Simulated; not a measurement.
## In2SeS (model structure) sheet: optical absorption

Wanted: the polarisability per area and the absorbance of a In2SeS (model structure) sheet. The cell was made here by substitution or stacking, whether or not such a phase is known.

Method: DFT, PBE, plane-wave PAW, default files, scalar-relativistic, independent-particle optical response without local fields.

## 1. The structure

The cell holds 4 atoms: 2 In, 1 Se and 1 S. Cell: a = 4.013 Å, b = 4.013 Å, c = 33.950 Å, α = 90.0°, β = 90.0°, γ = 120.0°. All Ga replaced by In in a single layer of Ga2SeS. Vacuum lies along c. The height across the vacuum is the one that the program set for its solve, not the one typed.

## 2. Relaxation

The structure was built or cut out here, so it is relaxed before any spectrum is computed.

This step: DFT, PBE, plane-wave PAW, default files, scalar-relativistic, relaxation.

File input.yaml:

```yaml
crystal:
  lattice:
    - [4.01329065, 0.0, 0.0]
    - [-2.00664532, 3.47561166, 0.0]
    - [0.0, 0.0, 20.71316188]
  atoms:
    - { symbol: In, position: [0.66666667, 0.33333333, 0.56885741] }
    - { symbol: In, position: [0.66666667, 0.33333333, 0.44030186] }
    - { symbol: Se, position: [0.0, 0.0, 0.37749481] }
    - { symbol: S, position: [0.0, 0.0, 0.62250519] }
  periodic: [true, true, false]
kpoints:
  mp_grid: { grid: [8, 8, 1] }
scf:
  occupations: { method: fermi_dirac, width: 0.05 }
hamiltonian:
  xc: pbe
  pseudopotentials: { kind: paw }
output:
  forces: true
  stress: true
relax:
  f_tol: 0.02
  max_steps: 50
  cell: {}
```

On the command line:

```bash
$ dft run input.yaml --threads 4 --pin off --max-ram 8192MiB --backend cpu --events-out ev --progress --plain --runs-dir out
```

Numbers of over 12 decimals in the logs are rounded to 6 here.

The log of the run:

```text
Warning: crystal.periodic: the lattice vector that does not repeat stood 0.000° off the slab's normal, 20.713 Å along it as the deck builds it. The run solves the slab on a vector along the normal, 33.950 Å long, with every atom where it was (on the deck's vector they left 15.64 Å outside them, and the widest stretch free of ions among them is 2.66 Å). A fractional position that the run reports is one of the run's ce [...]
crystal.periodic: the lattice vector that does not repeat stood 0.000° off the slab's normal, 20.713 Å along it as the deck builds it. The run solves the slab on a vector along the normal, 33.950 Å long, with every atom where it was (on the deck's vector they left 15.64 Å outside them, and the widest stretch free of ions among them is 2.66 Å). A fractional position that the run reports is one of the run's cell, which [...]
Engine: dft, x86_64-unknown-linux-gnu
Pseudopotentials: kind: paw
Pseudopotential: In, paw, valence charge 13, recommended cutoff 420 eV (normal), In.paw
Pseudopotential: Se, paw, valence charge 16, recommended cutoff 420 eV (normal), Se.paw
Pseudopotential: S, paw, valence charge 6, recommended cutoff 420 eV (normal), S.paw
Functional definition: PBE
  parameter kappa = 0.804
  parameter beta = 0.066725
  exchange = pbe_x(kappa = kappa, mu = beta*pi^2/3)
  correlation = pbe_c(beta = beta)
Crystal: 4 atoms, lattice volume = 473.555 Å³
Basis set: ecut = 420 eV, 9317 PW (Γ), exchange–correlation on 54×54×480 points (8 copies of the dense FFT grid, shifted against one another)
Bands: 29, of which v1, the nominal top of the filled ones, is band 24 counted from 1 (23 counted from 0)
Symmetry: 6 space group operations
Space group: P3m1 (ITA 156), of the structure as read, at distance tolerance 7.8e-5 Å
k-points: 10 of 64 (time reversal used)
Non-local potential: In, projectors of the file, l = 0: 2, l = 1: 2, l = 2: 2, l = 3: 2
Non-local potential: Se, projectors of the file, l = 0: 2, l = 1: 2, l = 2: 3, l = 3: 1
Non-local potential: S, projectors of the file, l = 0: 2, l = 1: 2, l = 2: 2
PAW form: soft (Blöchl's): semilocal exchange-correlation on the pseudo side does not see the compensation charge
PAW one-centre angular grid: In, 590 points (default); XC on 64 Gauss nodes
PAW one-centre angular grid: Se, 590 points (default); XC on 64 Gauss nodes
PAW one-centre angular grid: S, 110 points (default); XC on 64 Gauss nodes
Initial density: superposition of atomic densities (neutral atoms: chi_scale 0, normalization atom), corrected by the library's trained network
Initial wavefunctions: pseudopotential atomic-orbital guess
Functional: x = pbe(κ = 0.804, μ = 0.219515), c = pbe(β = 0.066725)
SCF iter   1: F=—  HF=-17568.842321 eV  |F-HF|=—  |Δ(HF+E_count)|=         —  Δρ=1.04e-3  dr2=2.70e-2  ethr=1.77e-3  ⟨swp⟩=12.9  Hψ=1878  notcnv=0
preconditioner: auto → Resta (q_TF=auto, 1.863 Å⁻¹)  ε∞=1.6  [insulator: Δε(μ)=1.520 eV  Ē_g=13.556 eV  σ=0.050 eV  W_gap=1.00  n_scr=50 (ndim 8)  ℏωp=10.5 eV  f_vac=0.745  D(μ)=0.00/eV (n_scr^D=0)  ε∞_Penn≈1.6  vacuum switching on, ρ_ref=1.3e-2 e/Å³]
SCF iter   2: F=—  HF=-17568.849003 eV  |F-HF|=—  |Δ(HF+E_count)|=   6.68e-3  Δρ=1.14e-3  dr2=8.32e-2  ethr=5.62e-5  ⟨swp⟩=3.9  Hψ=699  notcnv=0  defer=7
SCF iter   3: F=—  HF=-17568.840302 eV  |F-HF|=—  |Δ(HF+E_count)|=   8.70e-3  Δρ=2.98e-4  dr2=2.17e-3  ethr=5.62e-5  ⟨swp⟩=2.9  Hψ=416  notcnv=0  defer=7
SCF iter   4: F=—  HF=-17568.840481 eV  |F-HF|=—  |Δ(HF+E_count)|=   1.79e-4  Δρ=1.43e-4  dr2=1.62e-4  ethr=4.53e-6  ⟨swp⟩=2.8  Hψ=561  notcnv=0  defer=5
SCF iter   5: F=—  HF=-17568.840583 eV  |F-HF|=—  |Δ(HF+E_count)|=   1.02e-4  Δρ=5.85e-5  dr2=2.12e-5  ethr=3.38e-7  ⟨swp⟩=2.6  Hψ=515  notcnv=0  defer=5
SCF iter   6: F=—  HF=-17568.840700 eV  |F-HF|=—  |Δ(HF+E_count)|=   1.17e-4  Δρ=1.84e-5  dr2=3.90e-6  ethr=4.41e-8  ⟨swp⟩=2.9  Hψ=510  notcnv=0  defer=5
SCF iter   7: F=—  HF=-17568.840702 eV  |F-HF|=—  |Δ(HF+E_count)|=   2.12e-6  Δρ=7.15e-6  dr2=2.37e-7  ethr=8.12e-9  ⟨swp⟩=3.1  Hψ=506  notcnv=0  defer=5
SCF iter   8: F=-17568.840702 eV  HF=-17568.840702 eV  |F-HF|=2.77e-8  |Δ(HF+E_count)|=   3.14e-7  Δρ=1.37e-6  dr2=1.17e-8  ethr=2.08e-10  ⟨swp⟩=6.3  Hψ=1279  notcnv=0
SCF 1 converged in 8 iterations: F = -17568.840702 eV  dr2 = 1.17e-8
  greatest PAW one-centre occupation: 1.000 electrons in one spin orbital (limit 2), on the Se atom at site 2 (counted from 0), in its partial waves of l = 2
relax step   1: F+E_penalty+E_count = -17568.84070245 eV  Δ(F+E_penalty+E_count) = +0.000e0 eV  max|allowed force component| = 9.100e-1 eV/Å  Δτ_max = 0.0000 Å  P = -0.011 N/m  Ω = 473.555 Å³  fix = [c, alpha, beta]  reactions: c -0.000 N/m  (8 SCF iters, dr2 threshold 1.00e-7 eV, accepted)
Crystal: 4 atoms, lattice volume = 471.891 Å³
Basis set: ecut = 420 eV, 9293 PW (Γ), exchange–correlation on 54×54×480 points (8 copies of the dense FFT grid, shifted against one another)
Initial density: handed on by an earlier stage of this run
Initial wavefunctions: those handed on with the density
iter 1 solved again at ethr=1.98e-4 eV; its pass at ethr=3.10e-3 eV (dr2=9.49e-2 eV) is discarded
SCF iter   1: F=—  HF=-17568.867670 eV  |F-HF|=—  |Δ(HF+E_count)|=         —  Δρ=5.59e-3  dr2=9.38e-2  ethr=1.98e-4  ⟨swp⟩=2.0  Hψ=2119  notcnv=0
preconditioner: auto → Resta (q_TF=auto, 1.864 Å⁻¹)  ε∞=1.6  [insulator: Δε(μ)=1.386 eV  Ē_g=13.440 eV  σ=0.050 eV  W_gap=1.00  n_scr=50 (ndim 8)  ℏωp=10.5 eV  f_vac=0.731  D(μ)=0.00/eV (n_scr^D=0)  ε∞_Penn≈1.6  vacuum switching on, ρ_ref=1.3e-2 e/Å³]
SCF iter   2: F=—  HF=-17568.859400 eV  |F-HF|=—  |Δ(HF+E_count)|=   8.27e-3  Δρ=2.42e-3  dr2=5.72e-2  ethr=1.95e-4  ⟨swp⟩=4.2  Hψ=621  notcnv=0  defer=2
SCF iter   3: F=—  HF=-17568.866691 eV  |F-HF|=—  |Δ(HF+E_count)|=   7.29e-3  Δρ=1.94e-3  dr2=1.36e-1  ethr=1.19e-4  ⟨swp⟩=4.9  Hψ=684  notcnv=0  defer=4  recentre
SCF iter   4: F=—  HF=-17568.856545 eV  |F-HF|=—  |Δ(HF+E_count)|=   1.01e-2  Δρ=9.69e-4  dr2=1.68e-2  ethr=1.19e-4  ⟨swp⟩=4.4  Hψ=420  notcnv=0  defer=8
SCF iter   5: F=—  HF=-17568.855640 eV  |F-HF|=—  |Δ(HF+E_count)|=   9.05e-4  Δρ=2.52e-4  dr2=2.57e-4  ethr=3.51e-5  ⟨swp⟩=2.3  Hψ=390  notcnv=0  defer=7
SCF iter   6: F=—  HF=-17568.855811 eV  |F-HF|=—  |Δ(HF+E_count)|=   1.71e-4  Δρ=1.52e-4  dr2=1.32e-4  ethr=5.35e-7  ⟨swp⟩=3.2  Hψ=563  notcnv=0  defer=7
SCF iter   7: F=—  HF=-17568.855803 eV  |F-HF|=—  |Δ(HF+E_count)|=   7.80e-6  Δρ=3.78e-5  dr2=1.08e-5  ethr=2.75e-7  ⟨swp⟩=2.5  Hψ=510  notcnv=0  defer=7
[...]
Crystal: 4 atoms, lattice volume = 471.887 Å³
iter 1 solved again at ethr=2.32e-5 eV; its pass at ethr=3.10e-3 eV (dr2=1.11e-2 eV) is discarded
SCF iter   1: F=—  HF=-17568.914183 eV  |F-HF|=—  |Δ(HF+E_count)|=         —  Δρ=2.05e-3  dr2=1.20e-2  ethr=2.32e-5  ⟨swp⟩=2.6  Hψ=1932  notcnv=0
preconditioner: auto → Resta (q_TF=auto, 1.864 Å⁻¹)  ε∞=1.6  [insulator: Δε(μ)=1.475 eV  Ē_g=13.441 eV  σ=0.050 eV  W_gap=1.00  n_scr=50 (ndim 8)  ℏωp=10.5 eV  f_vac=0.739  D(μ)=0.00/eV (n_scr^D=0)  ε∞_Penn≈1.6  vacuum switching on, ρ_ref=1.3e-2 e/Å³]
SCF iter   2: F=—  HF=-17568.913362 eV  |F-HF|=—  |Δ(HF+E_count)|=   8.21e-4  Δρ=9.50e-4  dr2=8.11e-3  ethr=2.32e-5  ⟨swp⟩=3.1  Hψ=534  notcnv=0
SCF iter   3: F=—  HF=-17568.914658 eV  |F-HF|=—  |Δ(HF+E_count)|=   1.30e-3  Δρ=7.44e-4  dr2=2.09e-2  ethr=1.69e-5  ⟨swp⟩=4.0  Hψ=563  notcnv=0  recentre
SCF iter   4: F=—  HF=-17568.912864 eV  |F-HF|=—  |Δ(HF+E_count)|=   1.79e-3  Δρ=2.80e-4  dr2=1.26e-3  ethr=1.69e-5  ⟨swp⟩=2.3  Hψ=425  notcnv=0  defer=5
SCF iter   5: F=—  HF=-17568.912783 eV  |F-HF|=—  |Δ(HF+E_count)|=   8.13e-5  Δρ=7.93e-5  dr2=2.46e-5  ethr=2.62e-6  ⟨swp⟩=2.2  Hψ=410  notcnv=0  defer=3
SCF iter   6: F=—  HF=-17568.912886 eV  |F-HF|=—  |Δ(HF+E_count)|=   1.03e-4  Δρ=4.34e-5  dr2=7.49e-6  ethr=5.13e-8  ⟨swp⟩=3.2  Hψ=565  notcnv=0  defer=3
SCF iter   7: F=—  HF=-17568.912887 eV  |F-HF|=—  |Δ(HF+E_count)|=   1.23e-6  Δρ=1.39e-5  dr2=2.12e-6  ethr=1.56e-8  ⟨swp⟩=2.4  Hψ=515  notcnv=0  defer=3
SCF iter   8: F=-17568.912887 eV  HF=-17568.912887 eV  |F-HF|=2.51e-7  |Δ(HF+E_count)|=   3.47e-7  Δρ=5.93e-6  dr2=2.99e-7  ethr=8.33e-10  ⟨swp⟩=4.6  Hψ=1474  notcnv=0
SCF 3 converged in 8 iterations: F = -17568.912887 eV  dr2 = 2.99e-7
relax step   3: F+E_penalty+E_count = -17568.91288665 eV  Δ(F+E_penalty+E_count) = -5.708e-2 eV  max|allowed force component| = 2.023e-1 eV/Å  Δτ_max = 0.0731 Å  P = -0.050 N/m  Ω = 471.887 Å³  energy of the carried Pulay correction = +7.513e-5 eV  fix = [c, alpha, beta]  reactions: c -0.000 N/m  (8 SCF iters, dr2 threshold 4.00e-7 eV, accepted)
[...]
relax step   4: F+E_penalty+E_count = -17568.91735380 eV  Δ(F+E_penalty+E_count) = -4.467e-3 eV  max|allowed force component| = 1.080e-1 eV/Å  Δτ_max = 0.0345 Å  P = -0.039 N/m  Ω = 471.170 Å³  energy of the carried Pulay correction = +1.075e-4 eV  fix = [c, alpha, beta]  reactions: c -0.000 N/m  (8 SCF iters, dr2 threshold 4.00e-7 eV, accepted)
[...]
relax step   5: F+E_penalty+E_count = -17568.91776331 eV  Δ(F+E_penalty+E_count) = -4.095e-4 eV  max|allowed force component| = 7.222e-2 eV/Å  Δτ_max = 0.0126 Å  P = +0.082 N/m  Ω = 471.108 Å³  energy of the carried Pulay correction = +1.103e-4 eV  fix = [c, alpha, beta]  reactions: c +0.000 N/m  (6 SCF iters, dr2 threshold 4.00e-7 eV, accepted)
[...]
relax step   6: F+E_penalty+E_count = -17568.91815619 eV  Δ(F+E_penalty+E_count) = -3.929e-4 eV  max|allowed force component| = 5.147e-3 eV/Å  Δτ_max = 0.0088 Å  P = +0.007 N/m  Ω = 471.016 Å³  energy of the carried Pulay correction = +1.145e-4 eV  fix = [c, alpha, beta]  reactions: c +0.000 N/m  (6 SCF iters, dr2 threshold 3.26e-7 eV, accepted)
Initial wavefunctions: pseudopotential atomic-orbital guess (no wavefunctions were taken with the density)
iter 1 solved again at ethr=2.30e-7 eV; its pass at ethr=3.10e-3 eV (dr2=1.10e-4 eV) is discarded
SCF iter   1: F=—  HF=-17568.917977 eV  |F-HF|=—  |Δ(HF+E_count)|=         —  Δρ=4.75e-6  dr2=7.45e-8  ethr=2.30e-7  ⟨swp⟩=5.3  Hψ=3091  notcnv=0
eigensolver tolerance schedule: the retry pair's looser diagonalisation over-reported the residual by 1479.26 of it (diagonalisation noise at 0.12 of the residual, at the tolerance the schedule requests for it); recorded, not acted on — ethr = c·dr2/N_el stays at c = 1.0e-1
preconditioner: auto → Resta (q_TF=auto, 1.865 Å⁻¹)  ε∞=1.6  [insulator: Δε(μ)=1.514 eV  Ē_g=13.471 eV  σ=0.050 eV  W_gap=1.00  n_scr=50 (ndim 8)  ℏωp=10.5 eV  f_vac=0.739  D(μ)=0.00/eV (n_scr^D=0)  ε∞_Penn≈1.6  vacuum switching on, ρ_ref=1.3e-2 e/Å³]
SCF iter   2: F=—  HF=-17568.918049 eV  |F-HF|=—  |Δ(HF+E_count)|=   7.23e-5  Δρ=2.50e-6  dr2=9.36e-8  ethr=1.55e-10  ⟨swp⟩=3.8  Hψ=855  notcnv=0
SCF iter   3: F=—  HF=-17568.918049 eV  |F-HF|=—  |Δ(HF+E_count)|=   4.51e-9  Δρ=1.79e-6  dr2=1.06e-7  ethr=1.55e-10  ⟨swp⟩=2.0  Hψ=332  notcnv=0
SCF iter   4: F=—  HF=-17568.918049 eV  |F-HF|=—  |Δ(HF+E_count)|=   6.29e-9  Δρ=8.12e-7  dr2=3.70e-9  ethr=1.55e-10  ⟨swp⟩=1.7  Hψ=302  notcnv=0
SCF iter   5: F=—  HF=-17568.918049 eV  |F-HF|=—  |Δ(HF+E_count)|=   1.67e-9  Δρ=3.45e-7  dr2=4.82e-10  ethr=7.72e-12  ⟨swp⟩=3.3  Hψ=495  notcnv=0
SCF iter   6: F=—  HF=-17568.918049 eV  |F-HF|=—  |Δ(HF+E_count)|=   1.01e-9  Δρ=9.40e-8  dr2=9.05e-11  ethr=1.01e-12  ⟨swp⟩=2.6  Hψ=528  notcnv=0
SCF iter   7: F=-17568.918049 eV  HF=-17568.918049 eV  |F-HF|=5.09e-11  |Δ(HF+E_count)|=  4.00e-11  Δρ=3.36e-8  dr2=6.04e-12  ethr=1.00e-12  ⟨swp⟩=7.9  Hψ=1813  notcnv=0
SCF 7 converged in 7 iterations: F = -17568.918049 eV  dr2 = 6.04e-12
relax step   7: F+E_penalty+E_count = -17568.91804916 eV  Δ(F+E_penalty+E_count) = +1.070e-4 eV  max|allowed force component| = 5.081e-3 eV/Å  Δτ_max = 0.0000 Å  P = +0.006 N/m  Ω = 471.016 Å³  fix = [c, alpha, beta]  reactions: c +0.000 N/m  stress off target by 6.37e-3 N/m on what of the cell is left free  SCF on the basis re-selected at this cell (its energy is not comparable with the rows above)  (7 SCF iters)
basis re-selected at this cell: Δ(F+E_penalty+E_count) = +1.070e-4 eV, ΔP = -0.000 N/m vs the last step (what re-selecting the basis moved, of the pressure what is left beyond the Pulay correction that the steps carried, after the strain that the cell walked since its last selection, with what the two solves' SCF thresholds leave and, on support functions, any second-order correction that the steps lacked; it is no m [...]
SCF converged after 7 iterations
Free energy (F): -17568.918049 eV
Harris-Foulkes:  -17568.918049 eV  (|F-HF|=5.09e-11)
Internal energy: -17568.918049 eV  (E = F + TS)
E sigma→0 (E₀):  -17568.918049 eV
Entropy (-TS):   -0.000000 eV (-0.000 meV/atom)
Fermi energy:    -5.320771 eV
--- Per-component energies (eV) ---
  E_band       = -1115.194500
  E_kinetic    = 708.665714
  E_local      = -97424.256392  (includes V_loc(G=0)·N_el)
  E_nonlocal   = 167.535962
  E_hartree    = 48104.384170
  E_xc         = -630.289472
  E_vxc        = -381.962761  (∫ρ·V_xc dr)
  E_paw        = -10822.230972  (= ΣΔE_a)
  E_vpaw       = -393.944592  (= ΣTr[D̂ρ^β])
  E_aug_tail   = -0.000547  (compensation charges beyond the density's cutoff)
  E_ewald      = 42327.273487
  E_smearing   = -0.000000  (= −TS)
  E_closure    = 0.000000  (closes the sum)
  Σ components = -17568.918049   (vs F -17568.918049, Δ=0.00e0)
--- Forces (eV/Å), atoms counted from 1 ---
  atom   1  In     0.00000000    -0.00000000    -0.00508170
  atom   2  In     0.00000000    -0.00000000    -0.00080857
  atom   3  Se     0.00000000     0.00000000     0.00383881
  atom   4  S      0.00000000     0.00000000     0.00205049
  max |Σ_I F_I| component: 9.67e-7 eV/Å
--- 2D stress c σ (N/m, compression-positive) ---
        0.006374      -0.000000       0.000000
       -0.000000       0.006374      -0.000000
        0.000000      -0.000000       0.000000
  P = ½ c Tr σ = 0.0064 N/m
--- Relaxed structure (6 steps of the walk, 6 accepted, 1 SCFs on fresh bases) ---
  F+E_penalty+E_count = -17568.91804916 eV   max|allowed force component| = 5.081e-3 eV/Å   (the final SCF, on the basis selected at the relaxed cell)
  cell:  # Å, volume = 471.0158 Å³
    - [4.002518, -2.8790026235118066e-9, 0]
    - [-2.001259, 3.466282, 0]
    - [0, 0, 33.949879]
  atoms:
    - { symbol: In, position: [0.666667, 0.333333, 0.349476] }
    - { symbol: In, position: [0.666667, 0.333333, 0.266224] }
    - { symbol: Se, position: [4.625929262378314e-17, 3.8850253387165716e-17, 0.227370] }
    - { symbol: S, position: [4.6259292623783126e-17, 3.516591025884531e-17, 0.382738] }
```

It took 14 s on 4 threads of Intel Xeon 6975P-C (Granite Rapids), shared host; peak memory 0.82 GiB; 49 s of CPU time.

With the open boundary the program solves in a cell lengthened to 33.9 Å along the normal; volumes below are of that cell.

The steps of the relaxation:

```tsv
step	energy less that of the first step (eV)	largest force component (eV/Å)	volume (Å³)
1	0.0000	0.9100	473.55
2	-0.0151	0.5830	471.89
3	-0.0722	0.2023	471.89
4	-0.0767	0.1080	471.17
5	-0.0771	0.0722	471.11
6	-0.0775	0.0051	471.02
7*	-0.0773	0.0051	471.02
```

Relaxation steps marked * repeat the geometry before them on a plane-wave basis chosen anew for their cell, so energy and pressure can jump there.

Forces are held to the 6 operations that the run works with; a distortion that breaks them can't arise in this run.

```tsv
cell as run	before	after	change
a (Å)	4.013	4.003	-0.3 %
b (Å)	4.013	4.003	-0.3 %
```

The atoms that moved most (Å, along periodic axes as changes of fractional coordinates times the final cell, across vacuum about the mean position):

```tsv
atom	dx	dy	dz	length
Se3	0.000	0.000	-0.100	0.100
S4	0.000	0.000	0.100	0.100
In1	0.000	0.000	0.082	0.082
In2	0.000	0.000	-0.082	0.082
```

Final coordinates:

```xyz
4
Lattice="4.0025 0.0000 0.0000 -2.0013 3.4663 0.0000 0.0000 0.0000 33.9499" Properties=species:S:1:pos:R:3
In    2.0013    1.1554   11.8647
In    2.0013    1.1554    9.0383
Se    0.0000    0.0000    7.7192
S     0.0000    0.0000   12.9939
```

The relaxation ends with a largest force component of 0.0051 eV/Å.

[end of part 1 of 2]

[Logs are printed without paths, hosts, clocks, repeated set-up lines and the standing remarks that a program may print on its own settings, such as how far it seeks lower states.]

[Hosts, paths, dates, database ids (printed as entryN), source tags and the programs' standing remarks are cut or masked in the printed files.]
